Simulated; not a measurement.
**V_Li in LiF (Fm-3m): charge-transition levels and formation energies**

Wanted: the transition levels of a vacancy in LiF (Fm-3m), from a cell of 96 host atoms with 1 Li taken out.

Main program and level: unnamed code; place-levels on PBEsol runs: charge-transition levels and formation energies with image-charge correction and potential alignment at the atomic sites; PAW set soft_1.

## Step 1: The structure

The cell holds 95 atoms: 47 Li and 48 F. Cell: a = 8.499 Å, b = 11.332 Å, c = 11.332 Å, α = 60.0°, β = 60.0°, γ = 60.0°. It derives from LiF (space group Fm-3m). Nearest the centre at fractional (0.667, 0.500, 0.500): F54 at 2.00 Å, F46 at 2.00 Å, F52 at 2.00 Å, F76 at 2.00 Å, F78 at 2.00 Å, F84 at 2.00 Å, Li86 at 2.83 Å, Li92 at 2.83 Å.

Known beforehand: the electronic dielectric constant, 2.09, and the static one, 9.46, from a response run on this crystal (DFPT, PBEsol) at that run's own cell.

The cell's shortest repeat is 8.5 Å.

## Step 2: The runs of each charge state

Levels follow from differences of total energies between charge states, each relaxed by itself.

Each atom starts 0.05 Å or so off its site in a random direction: a symmetric start keeps its symmetry, and would miss off-centre moves and Jahn–Teller distortions. Forces are taken at one point at (¼, ¼, ¼). The cell holds 1 electron more than the neutral one, with a uniform background that keeps it neutral on the whole.

The sampling was tested on the host first: at the k-points planned (1x1x1 shifted 0.25 0.25 0.25) its energy lies 0.000 eV an atom from the dense-mesh value, under the bound of 0.02 eV set for this test; that bounds the host's error, not the defect's.

One state's input; the others differ in charge, spin, start and seed, and in occupations where the table says so.

Input file qm1.relax/input.yaml:

```yaml
crystal:
  lattice:
    - [0.0, 2.00329385, 2.00329385]
    - [2.00329385, 0.0, 2.00329385]
    - [2.00329385, 2.00329385, 0.0]
  atoms:
    - { symbol: Li, position: [0.0, 0.0, 0.0] }
    - { symbol: F, position: [0.5, 0.5, 0.5] }
  supercell: [3, 4, 4]
  defects: [{ vacancy: 84 }]
total_charge: -1
basis:
  ecutwfc: 420
  xc_grid: 2
hamiltonian:
  xc: pbesol
  pseudopotentials: { kind: paw, paw: { folder: soft_1 }, xc_functional: pbe }
kpoints:
  mp_grid: { grid: [1, 1, 1], shift: [0.25, 0.25, 0.25] }
scf:
  occupations: { method: fixed }
  max_iter: 100
output:
  forces: true
  charged_corrections: { epsilon: 2.09, static_epsilon: 9.46 }
relax:
  f_tol: 0.02
  max_steps: 80
  random_displacement: { amplitude: 0.05, seed: 1054 }
checkpoint:
  write: "../qm1.relax.run"
  compress: false
  write_wavefunctions: true
  write_every: 100000
```

Started as:

```sh
> dft run input.yaml --threads 4 --pin off --max-ram 7536MiB --backend cpu --events-out ev --progress --plain --runs-dir out
```

The relaxed structure is kept and the sampling changed to a 2×2×2 shifted mesh.

The run of this state that the levels use, under PBEsol:

Input file qm1.point/input.yaml:

```yaml
crystal:
  checkpoint: "../qm1.relax.run"
  host: checkpoint
total_charge: -1
basis:
  ecutwfc: 420
  xc_grid: 2
hamiltonian:
  xc: pbesol
  pseudopotentials: { kind: paw, paw: { folder: soft_1 }, xc_functional: pbe }
kpoints:
  mp_grid: { grid: [2, 2, 2], shift: [0.5, 0.5, 0.5] }
scf:
  occupations: { method: fermi_dirac, width: 0.01 }
  max_iter: 100
output:
  forces: true
  eigenvalues: true
  charged_corrections:
    epsilon: 2.09
    static_epsilon: 9.46
    defect_position: [0.666667, 0.5, 0.5]
  eigenstates: { localisation: true }
  populations: true
  band_densities: [{ bands: [v1, v1] }, { bands: [c1, c1] }]
  write_density: true
  write_potential: true
  volumetric_format: npy
checkpoint:
  read: "../qm1.relax.run"
  write: "../qm1.point.run"
  compress: false
  write_wavefunctions: false
  write_every: 100000
```

Relaxations under PBEsol at one point at (¼, ¼, ¼); times on 4 threads of Arm Neoverse V2, shared host:

| charge | moment (μB) | occupations | outcome | steps | largest displacement against the far atoms (Å) | time |
| --- | --- | --- | --- | --- | --- | --- |
| −1 | 0 | fixed | converged | 4 | 0.12 | 43 s |
| 0 | 1 | fixed | not converged | - | - | 2.1 min |
| 0 | 1 | fermi-dirac | converged | 4 | 0.11 | 3.8 min |
| +1 | 0 | fixed | not converged | - | - | 55 s |
| +1 | 0 | fermi-dirac | converged | 4 | 0.11 | 61 s |
| +1 | 2 | fixed | not converged | - | - | 2.5 min |
| +1 | 2 | fermi-dirac | converged | 5 | 0.11 | 4.5 min |

Single points under PBEsol at a 2×2×2 shifted mesh; times on 4 threads of Arm Neoverse V2, shared host:

| charge | moment (μB) | occupations | outcome | time |
| --- | --- | --- | --- | --- |
| −1 | 0 | fermi-dirac | converged | 1.7 min |
| 0 | 1 | fermi-dirac | converged | 4.6 min |
| +1 | 0 | fermi-dirac | converged | 1.7 min |
| +1 | 2 | fermi-dirac | converged | 5.6 min |

Distances (Å) from the ideal centre to the nearest atoms after relaxation with PBEsol:

| charge | moment (μB) | 1. | 2. | 3. | 4. | 5. | 6. |
| --- | --- | --- | --- | --- | --- | --- | --- |
| −1 | 0 | F 2.11 | F 2.11 | F 2.12 | F 2.12 | F 2.12 | F 2.12 |
| 0 | 1 | F 2.11 | F 2.11 | F 2.11 | F 2.11 | F 2.11 | F 2.12 |
| +1 | 0 | F 2.10 | F 2.11 | F 2.11 | F 2.11 | F 2.12 | F 2.12 |
| +1 | 2 | F 2.10 | F 2.10 | F 2.11 | F 2.11 | F 2.11 | F 2.12 |

## Step 3: Levels against the band edges, PBEsol

A charged cell interacts with its images and the background, and its potential has another zero than the host's. place-levels removes the first by a point-charge model, screened by the static dielectric constant since the ions have relaxed around the charge, and the second by comparing potentials at atoms far from the defect.

The host is a run of the defect-free crystal in the same cutoffs, grids and k-points, so that basis and sampling errors cancel in part in the differences. The host is run in a cell of 2 atoms on a matching mesh. Its band edges are searched through the zone by a band path, so the gap is smaller than, or equal to, that on the mesh. Chemical potentials are energies per atom of Li (bcc), run with the same functional and cutoff.

Input file levels.point.yaml:

```yaml
host:
  run: host.point.run
states: [qm1.point.run, q0_M1.point.run, qp1.point.run, qp1_M2.point.run]
geometry_from:
  qm1.point.run: qm1.relax.run
  q0_M1.point.run: q0_M1.relax_smeared.run
  qp1.point.run: qp1.relax_smeared.run
  qp1_M2.point.run: qp1_M2.relax_smeared.run
chemical_potentials:
  Li:
    energy: -202.997011
    dataset: <sha256 of the dataset>
epsilon: 2.09
static_epsilon: 9.46
vertical:
  - { from: qm1.point.run, to: qm1.point_neutral.run }
  - { from: qp1.point.run, to: qp1.point_neutral.run }
  - { from: qp1_M2.point.run, to: qp1_M2.point_neutral.run }
```

Started as:

```sh
> dft place-levels levels.point.yaml -- --threads 4 --pin off --max-ram 7536MiB
```

Numbers of over 12 decimals in the logs are rounded to 6 here.

What it wrote:

```text
[... repeated set-up lines and file paths are left out, and long positions are rounded to six places ...]
(+1/0) 0.000 eV above the valence edge (-0.129 eV without the band-filling correction), 9.057 eV under the conduction edge
(0/-1) 0.286 eV above the valence edge, 8.772 eV under the conduction edge
formation energy of charge +1: +6.800 eV with the Fermi level at the valence edge
formation energy of charge 0: +6.800 eV with the Fermi level at the valence edge
formation energy of charge -1: +7.086 eV with the Fermi level at the valence edge
vertical -1 to 0: no energy, since no alignment is typed
  the change from vertical[0].from (qm1.point.run) to vertical[0].to (qm1.point_neutral.run): by its potential at epsilon 2.09 it stands at 0.666 0.500 0.500, with an rms radius of about 4.9 Å (2.5 3.0 3.0 Å across the planes of the cell's vectors); [...]
vertical +1 to 0: no energy, since no alignment is typed
  the change from vertical[1].from (qp1.point.run) to vertical[1].to (qp1.point_neutral.run): by its potential at epsilon 2.09 it stands at 0.667 0.501 0.500, with an rms radius of about 6.2 Å (3.1 3.8 3.8 Å across the planes of the cell's vectors); [...]
vertical +1 to 0: no energy, since no alignment is typed
  the change from vertical[2].from (qp1_M2.point.run) to vertical[2].to (qp1_M2.point_neutral.run): by its potential at epsilon 2.09 it stands at 0.667 0.499 0.499, with an rms radius of about 5.4 Å (2.7 3.3 3.3 Å across the planes of the cell's vectors); [...]
  edges by pbesol, gap 9.057 eV; the host is sampled to repeats of 20.43 Å
  the defect's cells are sampled to repeats of 20.43 Å, like sampling
  charge +1: -48106.0125 eV with its correction of +0.001 eV, at epsilon 9.46, aligned at sites: -0.2350 eV, mean over 63 atomic sites at or beyond 4.25 Å from the defect at [0.6667, 0.5000, 0.5000], with +0.000000 for the charge's moments and without [...]
  states[3] (qp1_M2.point.run): levels filled in part (TS 0.010 eV): its energy is of no whole electron's
  charge 0: +0.000 eV for its dipole among its images, +0.000 omitted
  states[1] (q0_M1.point.run): levels filled in part (TS 0.012 eV): its energy is of no whole electron's
  charge -1: -48103.8625 eV with its correction of +0.313 eV, at epsilon 9.46, aligned at sites: -0.0768 eV, mean over 63 atomic sites at or beyond 4.25 Å from the defect at [0.6667, 0.5000, 0.5000], with +0.000000 for the charge's moments and without [...]
  charge +1: states[2] (qp1.point.run) stands 0.021 eV higher, with a moment of 0.00 μB against 2.00
  states[2] (qp1.point.run): levels filled in part (TS 0.025 eV): its energy is of no whole electron's
  of states[3] (qp1_M2.point.run): it parts from the run at its places by a charge that spreads by about 2.7 Å along one vector (1.2 Å or more is wide), by its potential at epsilon 2.09, taken for that of held ions (one typed too small widens it), where the [...]
  of states[0] (qm1.point.run): it parts from the run at its places by a charge that spreads by about 2.5 Å along one vector (1.2 Å or more is wide), by its potential at epsilon 2.09, taken for that of held ions (one typed too small widens it), where the cell [...]
  of states[2] (qp1.point.run): it parts from the run at its places by a charge that spreads by about 3.1 Å along one vector (1.2 Å or more is wide), by its potential at epsilon 2.09, taken for that of held ions (one typed too small widens it), where the cell [...]
  of vertical[0].from (qm1.point.run): it parts from the run at its places by a charge that spreads by about 2.5 Å along one vector (1.2 Å or more is wide), by its potential at epsilon 2.09, taken for that of held ions (one typed too small widens it), where [...]
  vertical[0].to (qm1.point_neutral.run): levels filled in part (TS 0.011 eV): its energy is of no whole electron's
  vertical[1].from (qp1.point.run): levels filled in part (TS 0.025 eV): its energy is of no whole electron's
  of vertical[1].from (qp1.point.run): it parts from the run at its places by a charge that spreads by about 3.1 Å along one vector (1.2 Å or more is wide), by its potential at epsilon 2.09, taken for that of held ions (one typed too small widens it), where [...]
  vertical[1].to (qp1.point_neutral.run): levels filled in part (TS 0.012 eV): its energy is of no whole electron's
  vertical[2].from (qp1_M2.point.run): levels filled in part (TS 0.010 eV): its energy is of no whole electron's
  of vertical[2].from (qp1_M2.point.run): it parts from the run at its places by a charge that spreads by about 2.7 Å along one vector (1.2 Å or more is wide), by its potential at epsilon 2.09, taken for that of held ions (one typed too small widens it), [...]
  vertical[2].to (qp1_M2.point_neutral.run): levels filled in part (TS 0.012 eV): its energy is of no whole electron's
```

Elapsed: 0.44 s, on 4 threads of Arm Neoverse V2, shared host.

Levels between the charges placed, in eV above the valence top:

|  | gap (eV) | (+1/0) | (0/−1) |
| --- | --- | --- | --- |
| PBEsol | 9.06 | 0.00 | 0.29 |

Corrections by state:

| charge | moment (μB) | image terms and alignment (eV) | band filling (eV) | ε used | over the lowest of its charge, as the program ranks them, band filling apart (eV) |
| --- | --- | --- | --- | --- | --- |
| +1 | 2.0 | 0.001 | -0.129 | 9.46 | 0.000 |
| 0 | 1.0 | 0.000 | - | - | 0.000 |
| −1 | 0.0 | 0.313 | - | 9.46 | 0.000 |
| +1 | 0.0 | -0.010 | - | 9.46 | 0.021 |

The charged structures listed were also run neutral, and place-levels reads from each pair, by the potential or the spins, how wide the charge is by which they differ; that can be the carrier of either run.

| charge | rms radius (Å) | spread where it is widest against the cell (Å) | wide from (Å) | reading |
| --- | --- | --- | --- | --- |
| +1 | 5.4 | 2.73 | 1.20 | wide |
| −1 | 4.9 | 2.52 | 1.20 | wide |

The neutral runs of these pairs need not share the spin of the lowest neutral state, and very wide values only mean spread over the cell.

From the program's caveats on the states, each cut to its opening words:

- charge +1 (2 μB): it parts from the run at its places by a charge that spreads by about 2.7 Å along one vector (1.2 Å or more is wide), by its potential at epsilon 2.09, taken [...]
- charge +1 (2 μB): a band-filling correction moves a carrier to the host's band edge, which changes its energy by -0.129 eV
- charge −1: it parts from the run at its places by a charge that spreads by about 2.5 Å along one vector (1.2 Å or more is wide), by its potential at epsilon 2.09, taken [...]
- charge +1: it parts from the run at its places by a charge that spreads by about 3.1 Å along one vector (1.2 Å or more is wide), by its potential at epsilon 2.09, taken [...]

The host's formation energy from the elements is -2.957 eV per atom; it sets how far the chemical potentials can move.

Limit set by the element alone; other compounds of these elements are not counted. Chemical potentials from the elements' reference states: F 0.00 eV, Li -5.91 eV. Formation energy by charge state (F-rich; gap 9.06 eV):

| charge | at valence top (eV) | at conduction bottom (eV) | correction included (eV) |
| --- | --- | --- | --- |
| +1 | 0.89 | 9.94 | -0.13 |
| 0 | 0.89 | 0.89 | 0.00 |
| −1 | 1.17 | -7.89 | 0.31 |

```json
{"Fermi level (eV)": "0.00", "lowest formation energy (eV)": "0.89"}
{"Fermi level (eV)": "0.82", "lowest formation energy (eV)": "0.35"}
{"Fermi level (eV)": "1.65", "lowest formation energy (eV)": "-0.47"}
{"Fermi level (eV)": "2.47", "lowest formation energy (eV)": "-1.30"}
{"Fermi level (eV)": "3.29", "lowest formation energy (eV)": "-2.12"}
{"Fermi level (eV)": "4.11", "lowest formation energy (eV)": "-2.94"}
{"Fermi level (eV)": "4.94", "lowest formation energy (eV)": "-3.77"}
{"Fermi level (eV)": "5.77", "lowest formation energy (eV)": "-4.59"}
{"Fermi level (eV)": "6.59", "lowest formation energy (eV)": "-5.42"}
{"Fermi level (eV)": "7.41", "lowest formation energy (eV)": "-6.24"}
{"Fermi level (eV)": "8.23", "lowest formation energy (eV)": "-7.06"}
{"Fermi level (eV)": "9.06", "lowest formation energy (eV)": "-7.89"}
```

Limit set by the element alone; other compounds of these elements are not counted. Chemical potentials from the elements' reference states: Li 0.00 eV, F -5.91 eV. Formation energy by charge state (Li-rich; gap 9.06 eV):

| charge | at valence top (eV) | at conduction bottom (eV) | correction included (eV) |
| --- | --- | --- | --- |
| +1 | 6.80 | 15.86 | -0.13 |
| 0 | 6.80 | 6.80 | 0.00 |
| −1 | 7.09 | -1.97 | 0.31 |

| Fermi level (eV) | lowest formation energy (eV) |
| --- | --- |
| 0.00 | 6.80 |
| 0.82 | 6.26 |
| 1.65 | 5.44 |
| 2.47 | 4.62 |
| 3.29 | 3.79 |
| 4.11 | 2.97 |
| 4.94 | 2.14 |
| 5.77 | 1.32 |
| 6.59 | 0.50 |
| 7.41 | -0.33 |
| 8.23 | -1.15 |
| 9.06 | -1.97 |

## Step 4: Results

| Property | Result |
| --- | --- |
| gap of the host | 9.06 eV (PBEsol) |
| level (plus 1/0) | 0.00 eV above the valence top (-0.13 eV above the valence top without the band-filling term) |
| level (0/minus 1) | 0.29 eV above the valence top |
| lowest of the charges placed, just above the valence top (0.02 eV) | 0 |
| lowest of the charges placed, just below the conduction bottom (0.02 eV) | −1 |
| lowest formation energy at mid-gap of the charges run, F-rich | -3.36 eV |
| lowest formation energy at mid-gap of the charges run, Li-rich | 2.56 eV |

Of the charges placed (−1, 0 and +1), the lowest changes at 0.29 eV (0/−1) above the valence top, in a gap of 9.06 eV. (0/−1) lies nearer to a band edge than the share of the finite-size correction in it (0.31 eV), and that correction holds for a localised charge alone. Charges below −1 were not placed, so these runs say nothing of levels that involve them. States placed: +1 at 2 μB and 0 μB; 0 at 1 μB; −1 at 0 μB. Other spin states or structures, where not listed, weren't placed. The program finds carriers beyond a band edge of the host and adds a band-filling term at charge +1 (-0.13 eV); steps to such a charge show no bound level, and a defect level inside a band would be read the same way. Limits: the images are only 8.5 Å apart; PBEsol makes the gap too small and tends to spread out bound carriers; where a gas molecule sets a chemical potential or the host's formation energy, its binding is uncorrected.

[Logs are printed without paths, hosts, clocks, repeated set-up lines and the standing remarks that a program may print on its own settings, such as how far it seeks lower states.]

[Hosts, paths, dates, database ids (printed as entryN), source tags and the programs' standing remarks are cut or masked in the printed files.]

[Where a table of states has a column of steps, it counts the stored structures, which are thinned; the runs took as many ionic steps or more.]

[A defect's name tells the site on which it was built; relaxed atoms can leave that site.]

[For some hosts the program warned that the k-mesh of the response run may be too coarse for force constants and the static dielectric constant; such warnings are not shown here.]
